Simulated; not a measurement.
Computed results, one entry a study.

**A ladder of settings on liquid Na2CO3 at 1140 K (192 atoms)**

The cell holds 192 atoms: 32 C, 96 O and 64 Na. Its edges and angles: a = 14.193 Å, b = 14.193 Å, c = 14.193 Å, α = 90.0°, β = 90.0°, γ = 90.0°. 64 Na+, 32 CO3 2- placed at random, at 1.97 g/cm^3; overlaps pushed apart, then 10 ps at 1540 K with harmonic planar carbonate ions with charges +1 on C and -1 on O; Joung-Cheatham ions (J. Phys. Chem. B 112, 9020 (2008)); charges of ions scaled by 0.8. Snapshot after 20 ps at 1140 K and fixed volume. The density is a measured one.

* method: Kohn-Sham DFT, PBE, PAW (set soft_2), plane waves (and 4 further levels or steps)
* program: unnamed code
* settings of one run: cutoff 420 eV, 1×1×1 k-mesh, fixed occupations, threads 16, repeats 1×1×1, PAW set soft 2
* cost: 11 runs, 35 min in all on 16 threads of Arm Neoverse V1, shared host (the runs of this entry)
* notes: One k-point samples the zone, so gaps and level spacings can miss the band edges. The program’s warnings: xc potential rough in thin density. At 192 atoms the fastest of the runs at a preset level, support functions low, takes roughly 2.6 times the time of plane waves (whose run also made extra analyses, so the like-for-like ratio is larger), in 16 SCF cycles against 11. Filled and empty levels are parted by 1.60 eV (at Γ alone); a semilocal functional tends to put such gaps too low. In a disordered cell it changes from sample to sample and from frame to frame. The pressure of 3.1 GPa is that of one thermal frame, in which the classical model’s bond lengths enter as well as the volume, without the kinetic term. Only the Γ point is sampled in the main run, in a cell whose shortest periodic width is 14 Å.
* free energy per atom: -821.2908 eV/atom
* pressure: 3.128 GPa
* r.m.s. force component: 2.089 eV/Å
* spacing of highest filled and lowest empty level: 1.595 eV
* wall time of the 10 DFT runs: 35 min

Tightening the reference moves its forces by 0.081 % with a cutoff of 500 eV, 0.017 % with the k-mesh 2×2×2 and 3.0e-4 % with the preset high at the same cutoff, within the tolerance. Of the other numerical variants, support functions high (0.26 %) and support functions low (0.27 %) stay within 1 % of the reference. Among the changes of functional, dispersion, potentials or spin set against this reference that can be judged, own harder PAW set (930 eV) moves the forces most, by 9.3 meV/Å r.m.s. (0.44 %). Left aside here: spin polarised (0.012 meV/Å).

[Hosts, paths, dates, database ids (printed as entryN), source tags and the programs' standing remarks are cut or masked in the printed files.]
